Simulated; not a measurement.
**GdNi: parallel and opposed starts**

Does GdNi prefer parallel or opposed moments?

Method: PBE with U = 6 eV on Gd f; plane-wave spin-polarised DFT, collinear, PAW, self-consistent single point; PAW set soft_1.

## Step 1: Starting point

The structure is orthorhombic, space group Cmcm (No. 63). Conventional cell: a = 3.778 Å, b = 10.365 Å, c = 4.221 Å, α = 90.00°, β = 90.00°, γ = 90.00°. Nearest to Gd lie 7 Ni at 2.90 to 2.99 Å. Nearest to Ni lie 2 Ni at 2.58 Å and 7 Gd at 2.90 to 2.99 Å. Farther neighbours are not listed.

## Step 2: Order 1, typed as ferro ++++

The first start has every moment pointing the same way.

input.yaml reads:

```yaml
crystal:
  lattice:
    - [1.889, -5.1825, 0.0]
    - [1.889, 5.1825, 0.0]
    - [0.0, 0.0, 4.221]
  atoms:
    - { symbol: Gd, position: [0.86, 0.14, 0.25], spin: 7.0 }
    - { symbol: Gd, position: [0.14, 0.86, 0.75], spin: 7.0 }
    - { symbol: Ni, position: [0.572, 0.428, 0.25], spin: 1.0 }
    - { symbol: Ni, position: [0.428, 0.572, 0.75], spin: 1.0 }
magnetization:
  spin_polarized: true
kpoints:
  mp_grid: { grid: [10, 10, 10] }
hamiltonian:
  xc: pbe
  hubbard:
    sites: [{ species: Gd, l: f, u_eff: 6.0 }]
    projectors: ortho-atomic
  pseudopotentials: { kind: paw, paw: { folder: soft_1 } }
scf:
  occupations: { method: fermi_dirac, width: 0.05 }
  lower_state_search: "off"
checkpoint:
  write: ground.run
  compress: false
  write_wavefunctions: false
  write_every: 100000
```

Started as:

```bash
$ dft run input.yaml --threads 4 --pin off --max-ram 8192MiB --backend cpu --events-out ev --progress --plain --runs-dir out
```

Numbers of over 12 decimals in the logs are rounded to 6 here.

What it wrote:

```text
Engine: dft, aarch64-unknown-linux-gnu
Pseudopotentials: kind: paw
Pseudopotential: Gd, paw, valence charge 18, recommended cutoff 420 eV (normal), soft_1/Gd.paw
Pseudopotential: Ni, paw, valence charge 18, recommended cutoff 420 eV (normal), soft_1/Ni.paw
Functional definition: PBE
  parameter kappa = 0.804
  parameter beta = 0.066725
  exchange = pbe_x(kappa = kappa, mu = beta*pi^2/3)
  correlation = pbe_c(beta = beta)
Crystal: 4 atoms, lattice volume = 82.645 Å³
Basis set: ecut = 420 eV, 1637 PW (Γ)
Bands: 53, of which v1, the nominal top of the filled ones, is band 36 counted from 1 (35 counted from 0)
Symmetry: 8 space group operations
Space group: Cmcm (ITA 63), of the structure as read, at distance tolerance 4.4e-5 Å
Magnetic group: BNS 63.457 (UNI 555), of the structure as read, at distance tolerance 4.4e-5 Å
k-points: 186 of 1000
Non-local potential: Gd, projectors of the file, l = 0: 3, l = 1: 2, l = 2: 2, l = 3: 3
Non-local potential: Ni, projectors of the file, l = 0: 3, l = 1: 2, l = 2: 3, l = 3: 1
PAW form: soft (Blöchl's): semilocal exchange-correlation on the pseudo side does not see the compensation charge
PAW one-centre angular grid: Gd, 590 points (default); XC on 64 Gauss nodes
PAW one-centre angular grid: Ni, 590 points (default); XC on 64 Gauss nodes
Initial density: superposition of atomic densities (chi_scale 0.1, normalization cell)
Starting moments: Σ|m| = 16 μB on 4 of 4 sites
Initial wavefunctions: pseudopotential atomic-orbital guess
Functional: x = pbe(κ = 0.804, μ = 0.219515), c = pbe(β = 0.066725)
SCF iter   1: F=—  HF=-30345.008887 eV  |F-HF|=—  |Δ(HF+E_count)|=         —  Δρ=3.09e-1 (↑1.98e-1 ↓3.09e-1)  dr2=3.43e1  dr2_m=4.38e1  M=15.370 μB ∫|m|=15.370 μB  β_m=0.30  ethr=3.10e-3  ⟨swp⟩=6.0  Hψ=68876  notcnv=0  defer=11
preconditioner: auto → Kerker (q_TF=auto, 2.666 Å⁻¹)  [metal: Δε(μ)=0.009 eV  Ē_g=11.584 eV  σ=0.050 eV  W_gap=0.05  n_scr=26 (ndim 8)  ℏωp=29.5 eV  f_vac=0.000  D(μ)=1.97/eV (n_scr^D=12)]
spin=Collinear: Kerker preconditioning applied to the charge; magnetization (m = ρ↑ − ρ↓) channel mixes plain (no charge-response kernel on spin).
SCF iter   2: F=—  HF=-30344.276125 eV  |F-HF|=—  |Δ(HF+E_count)|=   7.33e-1  Δρ=1.90e-1 (↑1.76e-1 ↓1.90e-1)  dr2=4.04e0  dr2_m=2.38e1  M=15.435 μB ∫|m|=15.436 μB  β_m=0.30  ethr=3.10e-3  ⟨swp⟩=4.0  Hψ=48346  notcnv=0  defer=1184
SCF iter   3: F=—  HF=-30345.277726 eV  |F-HF|=—  |Δ(HF+E_count)|=    1.00e0  Δρ=1.46e-1 (↑1.13e-1 ↓1.46e-1)  dr2=4.94e0  dr2_m=1.24e1  M=15.204 μB ∫|m|=15.211 μB  β_m=0.30  ethr=3.10e-3  ⟨swp⟩=3.1  Hψ=39573  notcnv=0  defer=1177
SCF iter   4: F=—  HF=-30345.287211 eV  |F-HF|=—  |Δ(HF+E_count)|=   9.49e-3  Δρ=1.10e-1 (↑1.10e-1 ↓9.17e-2)  dr2=2.23e0  dr2_m=6.88e0  M=15.261 μB ∫|m|=15.305 μB  β_m=0.30  ethr=3.10e-3  ⟨swp⟩=3.5  Hψ=37727  notcnv=0  defer=1177
SCF iter   5: F=—  HF=-30345.579329 eV  |F-HF|=—  |Δ(HF+E_count)|=   2.92e-1  Δρ=7.05e-2 (↑7.05e-2 ↓6.77e-2)  dr2=4.16e-2  dr2_m=3.61e0  M=15.115 μB ∫|m|=15.259 μB  β_m=0.30  ethr=3.09e-3  ⟨swp⟩=2.7  Hψ=30943  notcnv=0  defer=1171
SCF iter   6: F=—  HF=-30345.943411 eV  |F-HF|=—  |Δ(HF+E_count)|=   3.64e-1  Δρ=6.35e-2 (↑6.35e-2 ↓4.48e-2)  dr2=1.66e0  dr2_m=1.92e0  M=15.071 μB ∫|m|=15.325 μB  β_m=0.30  ethr=5.78e-5  ⟨swp⟩=3.5  Hψ=46891  notcnv=0  defer=1166
SCF iter   7: F=—  HF=-30345.913970 eV  |F-HF|=—  |Δ(HF+E_count)|=   2.94e-2  Δρ=3.75e-2 (↑3.54e-2 ↓3.75e-2)  dr2=3.46e-2  dr2_m=9.93e-1  M=14.962 μB ∫|m|=15.240 μB  β_m=0.30  ethr=5.78e-5  ⟨swp⟩=3.4  Hψ=40919  notcnv=0  defer=1166
SCF iter   8: F=—  HF=-30345.984391 eV  |F-HF|=—  |Δ(HF+E_count)|=   7.04e-2  Δρ=2.93e-2 (↑2.49e-2 ↓2.93e-2)  dr2=1.20e-1  dr2_m=5.21e-1  M=14.913 μB ∫|m|=15.229 μB  β_m=0.30  ethr=4.80e-5  ⟨swp⟩=2.1  Hψ=30764  notcnv=0  defer=1153
Mixer restart at iter 8: flushing history
spin-set hold released at iteration 8 (site moments contracting): the magnetisation degrees of freedom join the quasi-Newton model from the next iteration; the mixer history was flushed
SCF iter   9: F=—  HF=-30346.024679 eV  |F-HF|=—  |Δ(HF+E_count)|=   4.03e-2  Δρ=2.02e-2 (↑2.02e-2 ↓1.82e-2)  dr2=4.40e-3  dr2_m=2.79e-1  M=14.876 μB ∫|m|=15.252 μB  β_m=0.61  ethr=4.80e-5  ⟨swp⟩=2.5  Hψ=33971  notcnv=0  defer=1153
SCF iter  10: F=—  HF=-30346.381559 eV  |F-HF|=—  |Δ(HF+E_count)|=   3.57e-1  Δρ=3.93e-2 (↑3.93e-2 ↓3.92e-2)  dr2=3.61e0  dr2_m=7.41e-3  M=14.797 μB ∫|m|=15.135 μB  β_m=0.31  ethr=6.11e-6  ⟨swp⟩=4.2  Hψ=53664  notcnv=0  defer=1163  recentre
SCF iter  11: F=—  HF=-30346.062384 eV  |F-HF|=—  |Δ(HF+E_count)|=   3.19e-1  Δρ=5.64e-3 (↑4.93e-3 ↓5.64e-3)  dr2=1.40e-3  dr2_m=2.10e-2  M=14.787 μB ∫|m|=15.249 μB  β_m=0.68  ethr=6.11e-6  ⟨swp⟩=4.0  Hψ=54068  notcnv=0  defer=1161
SCF iter  12: F=—  HF=-30346.065809 eV  |F-HF|=—  |Δ(HF+E_count)|=   3.42e-3  Δρ=2.25e-3 (↑2.25e-3 ↓2.71e-4)  dr2=3.45e-3  dr2_m=8.54e-4  M=14.739 μB ∫|m|=15.265 μB  β_m=0.84  ethr=1.94e-6  ⟨swp⟩=2.1  Hψ=33701  notcnv=0  defer=1149
SCF iter  13: F=—  HF=-30346.066470 eV  |F-HF|=—  |Δ(HF+E_count)|=   6.62e-4  Δρ=2.12e-3 (↑2.12e-3 ↓1.54e-3)  dr2=8.43e-3  dr2_m=6.56e-5  M=14.724 μB ∫|m|=15.276 μB  β_m=0.75  ethr=1.94e-6  ⟨swp⟩=2.0  Hψ=26329  notcnv=0  defer=1149
SCF iter  14: F=—  HF=-30346.065836 eV  |F-HF|=—  |Δ(HF+E_count)|=   6.34e-4  Δρ=3.93e-4 (↑3.93e-4 ↓3.48e-4)  dr2=3.21e-4  dr2_m=2.40e-6  M=14.727 μB ∫|m|=15.271 μB  β_m=0.73  ethr=1.94e-6  ⟨swp⟩=2.5  Hψ=29619  notcnv=0  defer=1149
SCF iter  15: F=—  HF=-30346.065833 eV  |F-HF|=—  |Δ(HF+E_count)|=   2.94e-6  Δρ=2.42e-4 (↑2.42e-4 ↓2.22e-4)  dr2=1.35e-4  dr2_m=2.62e-7  M=14.727 μB ∫|m|=15.272 μB  β_m=0.87  ethr=4.46e-7  ⟨swp⟩=1.0  Hψ=18555  notcnv=0  defer=1149
SCF iter  16: F=—  HF=-30346.065843 eV  |F-HF|=—  |Δ(HF+E_count)|=   9.82e-6  Δρ=5.28e-5 (↑5.28e-5 ↓1.64e-5)  dr2=3.59e-6  dr2_m=2.82e-7  M=14.727 μB ∫|m|=15.274 μB  β_m=0.93  ethr=1.88e-7  ⟨swp⟩=1.2  Hψ=18689  notcnv=0  defer=1149
SCF iter  17: F=—  HF=-30346.065828 eV  |F-HF|=—  |Δ(HF+E_count)|=   1.52e-5  Δρ=3.02e-5 (↑3.02e-5 ↓1.22e-5)  dr2=1.30e-6  dr2_m=6.51e-8  M=14.727 μB ∫|m|=15.274 μB  β_m=0.97  ethr=4.99e-9  ⟨swp⟩=1.2  Hψ=19273  notcnv=0  defer=1149
SCF iter  18: F=-30346.065828 eV  HF=-30346.065828 eV  |F-HF|=1.19e-8  |Δ(HF+E_count)|=   6.44e-8  Δρ=2.75e-6 (↑2.75e-6 ↓1.16e-6)  dr2=1.04e-8  dr2_m=7.71e-10  M=14.727 μB ∫|m|=15.275 μB  ethr=1.39e-10  ⟨swp⟩=2.1  Hψ=50246  notcnv=0
SCF 1 converged in 18 iterations: F = -30346.065828 eV  dr2 = 1.04e-8
  greatest PAW one-centre occupation: 1.000 electrons in one spin orbital (limit 2), on the Ni atom at site 3 (counted from 0), in its partial waves of l = 1
SCF converged after 18 iterations
Magnetization: 14.7271 μB (43.3636 up, 28.6364 down)
Absolute magnetization: 15.2753 μB (∫|ρ↑−ρ↓|, with the PAW one-centre terms)
Spin contamination: 0.0796 ħ² per cell (⟨S²⟩ above its minimum at these occupations)
Per-site moments (μB) at R_I (Å): [(7.134782, 1.195311), (7.134782, 1.195311), (-0.119433, 1.066290), (-0.119433, 1.066290)]
Free energy (F): -30346.065828 eV
Harris-Foulkes:  -30346.065828 eV  (|F-HF|=1.19e-8)
Internal energy: -30346.040337 eV  (E = F + TS)
E sigma→0 (E₀):  -30346.053082 eV
Entropy (-TS):   -0.025491 eV (-6.373 meV/atom)
Fermi energy:    14.474078 eV
--- Per-component energies (eV) ---
  E_band       = -721.866667
  E_kinetic    = 1400.077735
  E_local      = -11331.879682  (includes V_loc(G=0)·N_el)
  E_nonlocal   = 661.735825
  E_hartree    = 5485.308462
  E_xc         = -659.366682
  E_vxc        = -726.744108  (∫ρ·V_xc dr)
  E_hubbard    = 0.194703  (on-site DFT+U / exact-exchange correction)
  E_vhub       = -41.724826  (the Hubbard potential's part of the band-sum identity)
  E_paw        = -16333.857832  (= ΣΔE_a)
  E_vpaw       = -1653.960012  (= ΣTr[D̂ρ^β])
  E_aug_tail   = 0.001789  (compensation charges beyond the density's cutoff)
  E_ewald      = -9568.254655
  E_smearing   = -0.025491  (= −TS)
  E_closure    = 0.000000  (closes the sum)
  Σ components = -30346.065828   (vs F -30346.065828, Δ=0.00e0)
Occupation matrices written to <dir>
```

Wall time 50 s (4 threads of Arm Neoverse V1, shared host); peak memory 1.5 GiB; 3.1 min of CPU time.

Reading the cycles: dr2 is the Hartree energy of the density residual (eV), the measure of convergence; HF is the Harris–Foulkes estimate of the energy, which meets the free energy F at convergence.

Site moment by atom:

| atom | site moment (μB) |
| --- | --- |
| Gd1 | 7.13 |
| Gd2 | 7.13 |
| Ni3 | -0.12 |
| Ni4 | -0.12 |

The run ends ferromagnetic, with moments up to 7.13 μB; some typed moments fell under 0.15 μB.

## Step 3: Start 2: antiferro +−+−

Opposed moments come next; the k mesh has the same density, so that energies compare.

input.yaml, the sections that differ from step 2:

```yaml
crystal:
  lattice:
    - [1.889, -5.1825, 0.0]
    - [1.889, 5.1825, 0.0]
    - [0.0, 0.0, 4.221]
  atoms:
    - { symbol: Gd, position: [0.86, 0.14, 0.25], spin: 7.0 }
    - { symbol: Gd, position: [0.14, 0.86, 0.75], spin: -7.0 }
    - { symbol: Ni, position: [0.572, 0.428, 0.25], spin: 1.0 }
    - { symbol: Ni, position: [0.428, 0.572, 0.75], spin: -1.0 }
output:
  write_density: true
  write_potential: true
  elf: true
  volumetric_format: npy
# magnetization, kpoints, hamiltonian, scf, checkpoint: as in step 2
```

What it wrote:

```text
[...]
Crystal: 4 atoms, lattice volume = 82.645 Å³
Basis set: ecut = 420 eV, 1637 PW (Γ)
Bands: 53, of which v1, the nominal top of the filled ones, is band 36 counted from 1 (35 counted from 0)
Symmetry: 4 space group operations
[...]
k-points: 186 of 1000 (time reversal used)
[...]
Starting moments: Σ|m| = 16 μB on 4 of 4 sites
Starting magnetic order: antiferromagnet; an inversion exchanges its spin sublattices: spin-degenerate at every k-point
[...]
SCF iter   1: F=—  HF=-30345.221741 eV  |F-HF|=—  |Δ(HF+E_count)|=         —  Δρ=2.57e-1 (↑2.57e-1 ↓2.57e-1)  dr2=3.37e1  dr2_m=4.32e1  M=-0.000 μB ∫|m|=14.864 μB  β_m=0.30  ethr=3.10e-3  ⟨swp⟩=5.6  Hψ=67237  notcnv=0  defer=930
[...]
SCF iter  20: F=-30346.026882 eV  HF=-30346.026882 eV  |F-HF|=3.44e-9  |Δ(HF+E_count)|=   8.11e-9  Δρ=2.34e-6 (↑2.34e-6 ↓1.63e-6)  dr2=6.96e-9  dr2_m=9.80e-10  M=-0.000 μB ∫|m|=14.582 μB  ethr=1.39e-10  ⟨swp⟩=11.7  Hψ=71067  notcnv=0
SCF 1 converged in 20 iterations: F = -30346.026882 eV  dr2 = 6.96e-9
[...]
SCF converged after 20 iterations
Magnetization: -0.0000 μB (36.0000 up, 36.0000 down)
Absolute magnetization: 14.5848 μB (∫|ρ↑−ρ↓|, with the PAW one-centre terms)
[...]
Per-site moments (μB) at R_I (Å): [(7.075160, 1.195311), (-7.075163, 1.195311), (0.013267, 1.066290), (-0.013258, 1.066290)]
Free energy (F): -30346.026882 eV
[...]
Internal energy: -30346.001047 eV  (E = F + TS)
E sigma→0 (E₀):  -30346.013965 eV
Entropy (-TS):   -0.025836 eV (-6.459 meV/atom)
Fermi energy:    14.459810 eV
[...]
--- Band table (eV; the first three rows and the last of 372) ---
  k-point 0 ↑: bands = [... 32 lower, 13.1783, 13.2709, 13.3854, 15.3873, 15.5847, 15.6597, 16.4464, 16.5844, ... 13 higher]
  k-point 1 ↑: bands = [... 32 lower, 13.1597, 13.2795, 13.4172, 15.2340, 15.5898, 15.6553, 16.2609, 16.5009, ... 13 higher]
  k-point 2 ↑: bands = [... 32 lower, 13.2883, 13.3585, 13.4624, 14.7908, 15.5047, 15.6958, 15.8468, 16.2841, ... 13 higher]
  k-point 185 ↓: bands = [... 32 lower, 12.8820, 13.1483, 13.2057, 14.1571, 14.1902, 16.2890, 16.3192, 16.7436, ... 13 higher]
Occupation matrices written to <dir>
```

The job ended after 1.7 min (4 threads; peak memory 1.6 GiB).

Site moment by atom:

| atom | site moment (μB) |
| --- | --- |
| Gd1 | 7.08 |
| Gd2 | -7.08 |
| Ni3 | 0.01 |
| Ni4 | -0.01 |

The run ends antiferromagnetic, with moments up to 7.08 μB; some typed moments fell under 0.15 μB, 9.74 meV an atom above the first run in free energy.

Spin density in the bc plane of the conventional cell at fractional x = 0.000, with atoms of Gd and Ni within 0.2 Å of it.

Ten even steps from '_' (-13 e/Å³) to '@' (12 e/Å³), each cell a mean:
```
++++++++++++++++++++++++++++++++++++++++++++++++++++++++++
++++++++++++++++++++++++++++++++++++++++++++++==--::==++++
++++++++++++++++++++++++++++++++++++++++++++++==____--++++
++++++++++++++++++++++++++++++++++++++++++++++==--::==++++
++++++++++++++++++++++++++++++++++++++++++++++++++==++++++
++++++++++++++++++++++++++++++++++++++++++++++++++++++++++
++++++++**++++++++++++++++++++++++++++++++++++++++++++++++
++++++%%@@##++++++++++++++++++++++++++++++++++++++++++++++
++++++%%@@##++++++++++++++++++++++++++++++++++++++++++++++
++++++****++++++++++++++++++++++++++++++++++++++++++++++++
++++++++++++++++++++++++++++++++++++++++++++++++++++++++++
```
Columns run along b (10.4 Å), rows up along c (4.2 Å), edges of the conventional cell, whose origin can differ from the input's. Atoms in or near the plane, at fractional coordinates: Gd at (0.14, 0.25), Gd at (0.86, 0.75), Ni at (0.43, 0.25), Ni at (0.57, 0.75).

Valence density in the bc plane of the conventional cell at fractional x = 0.000, with atoms of Gd and Ni within 0.2 Å of it. It is the smooth field of the valence electrons, not physical close to the nuclei.

Ten steps, logarithmic in the rise over the least value, from '_' (0 e/Å³) to '@' (46 e/Å³), each cell a mean:
```
______________________________..::::..________::----::..__
____________________________..++####--..____..==****++::__
____________________________::**@@@@++..____::++####**--..
____________________________..++####--..____..==****++::__
____________________________..::--::..________::--==::..__
____....::..__________......____________________....______
__..--==++==::______..--++==..____________________________
__..==**##**--..____::##@@%%--..__________________________
__::==**##**--..____::##@@%%--..__________________________
__..--++++==::______..==++==::____________________________
____..::::..__________......______________________..______
```
Columns run along b (10.4 Å), rows up along c (4.2 Å), edges of the conventional cell, whose origin can differ from the input's. Atoms in or near the plane, at fractional coordinates: Gd at (0.14, 0.25), Gd at (0.86, 0.75), Ni at (0.43, 0.25), Ni at (0.57, 0.75).

ELF in the bc plane of the conventional cell at fractional x = 0.000, with atoms of Gd and Ni within 0.2 Å of it. It is the smooth field of the valence electrons, not physical close to the nuclei.

Ten even steps from '0' (0.11) to '9' (0.91), each cell a mean:
```
00000000233322101113311477520
01111111112232026511214766751
02222222100121159831115731772
01111111112232036521214766751
00000001233322111112311577520
00144310243111111234310022100
02677741221132013333210000010
04753762111597212211112222221
04752672111597212211112222221
02677751221232012332210000010
00245410242111121234310011000
```
Columns run along b (10.4 Å), rows up along c (4.2 Å), edges of the conventional cell, whose origin can differ from the input's. Atoms in or near the plane, at fractional coordinates: Gd at (0.14, 0.25), Gd at (0.86, 0.75), Ni at (0.43, 0.25), Ni at (0.57, 0.75).

## Step 4: Order 3, typed as antiferro q=(0,0,1/2) +−+−+−−+

Wavevectors q are in fractions of the reciprocal vectors of the first cell as typed.

The cell is doubled to 8 atoms to hold this order.

input.yaml, the sections that differ from step 3:

```yaml
crystal:
  lattice:
    - [1.889, -5.1825, 0.0]
    - [1.889, 5.1825, 0.0]
    - [0.0, 0.0, 8.442]
  atoms:
    - { symbol: Gd, position: [0.86, 0.14, 0.125], spin: 7.0 }
    - { symbol: Gd, position: [0.86, 0.14, 0.625], spin: -7.0 }
    - { symbol: Gd, position: [0.14, 0.86, 0.375], spin: 7.0 }
    - { symbol: Gd, position: [0.14, 0.86, 0.875], spin: -7.0 }
    - { symbol: Ni, position: [0.572, 0.428, 0.125], spin: 1.0 }
    - { symbol: Ni, position: [0.572, 0.428, 0.625], spin: -1.0 }
    - { symbol: Ni, position: [0.428, 0.572, 0.375], spin: -1.0 }
    - { symbol: Ni, position: [0.428, 0.572, 0.875], spin: 1.0 }
kpoints:
  mp_grid: { grid: [10, 10, 5] }
# magnetization, hamiltonian, scf, checkpoint: as in step 3
# output: removed
```

What it wrote:

```text
[...]
Crystal: 8 atoms, lattice volume = 165.290 Å³
Basis set: ecut = 420 eV, 3247 PW (Γ)
Bands: 106, of which v1, the nominal top of the filled ones, is band 72 counted from 1 (71 counted from 0)
Symmetry: 2 space group operations
[...]
k-points: 141 of 500 (time reversal used)
[...]
Starting moments: Σ|m| = 32 μB on 8 of 8 sites
[...]
Per-site moments (μB) at R_I (Å): [(7.088146, 1.195311), (-7.088146, 1.195311), (7.088149, 1.195311), (-7.088149, 1.195311), (-0.039962, 1.066290), (0.039962, 1.066290), (-0.039978, 1.066290), (0.039978, 1.066290)]
Free energy (F): -60692.071734 eV
[...]
Internal energy: -60692.020287 eV  (E = F + TS)
E sigma→0 (E₀):  -60692.046010 eV
Entropy (-TS):   -0.051447 eV (-6.431 meV/atom)
Fermi energy:    14.473627 eV
[...]
Occupation matrices written to <dir>
[key lines of the parts left out:]
SCF converged after 19 iterations
Magnetization: 0.0000 μB (72.0000 up, 72.0000 down)
```

The job ended after 2.5 min (4 threads; peak memory 3.5 GiB).

Site moment by atom:

| atom | site moment (μB) |
| --- | --- |
| Gd1 | 7.09 |
| Gd2 | -7.09 |
| Gd3 | 7.09 |
| Gd4 | -7.09 |
| Ni5 | -0.04 |
| Ni6 | 0.04 |
| Ni7 | -0.04 |
| Ni8 | 0.04 |

The run ends antiferromagnetic, with moments up to 7.09 μB; some typed moments fell under 0.15 μB, 7.49 meV an atom above the first run in free energy.

[end of part 1 of 2]

[Logs and program files are shortened in this print: banners, set-up blocks, solver, clock and traceback lines can be left out without a mark of their own.]

[Logs are printed without paths, hosts, clocks, repeated set-up lines and the standing remarks that a program may print on its own settings, such as how far it seeks lower states.]

[Hosts, paths, dates, database ids (printed as entryN), source tags and the programs' standing remarks are cut or masked in the printed files.]

[Where a cell is said to come from a database of computed structures, the database is the Materials Project.]
